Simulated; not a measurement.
Computed results, one entry a study.

```cif
data_br
_symmetry_space_group_name_H-M 'Cmce'
_symmetry_Int_Tables_number 64
_cell_length_a 7.1139
_cell_length_b 4.2467
_cell_length_c 8.7599
_cell_angle_alpha 90.000
_cell_angle_beta 90.000
_cell_angle_gamma 90.000
_cell_volume 264.64
loop_
_atom_site_label
_atom_site_type_symbol
_atom_site_symmetry_multiplicity
_atom_site_Wyckoff_symbol
_atom_site_fract_x
_atom_site_fract_y
_atom_site_fract_z
_atom_site_occupancy
Br1 Br 8 f 0.50000 0.63994 0.11591 1
_calc_subject 'The energy per atom of solid Br2 (Cmce)'
_calc_method 'plane-wave PAW DFT, r2SCAN; relaxation of a reference phase for chemical potentials; PAW set soft_1'
_calc_program 'unnamed code'
_calc_settings 'cutoff 500 eV, 7×7×3 k-mesh, smearing width 0.01 eV, PAW set soft 1'
_calc_cost '1 run, 37 s in all on 2 threads of Arm Neoverse V2, shared host (the runs of this entry)'
_calc_volume_per_atom_start_and_end '31.89 and 33.08 Å³'
_calc_cell_vectors_at_the_end_lengths '4.143, 4.143, 8.760 Å'
```

[Logs are printed without paths, hosts, clocks, repeated set-up lines and the standing remarks that a program may print on its own settings, such as how far it seeks lower states.]

[Hosts, paths, dates, database ids (printed as entryN), source tags and the programs' standing remarks are cut or masked in the printed files.]
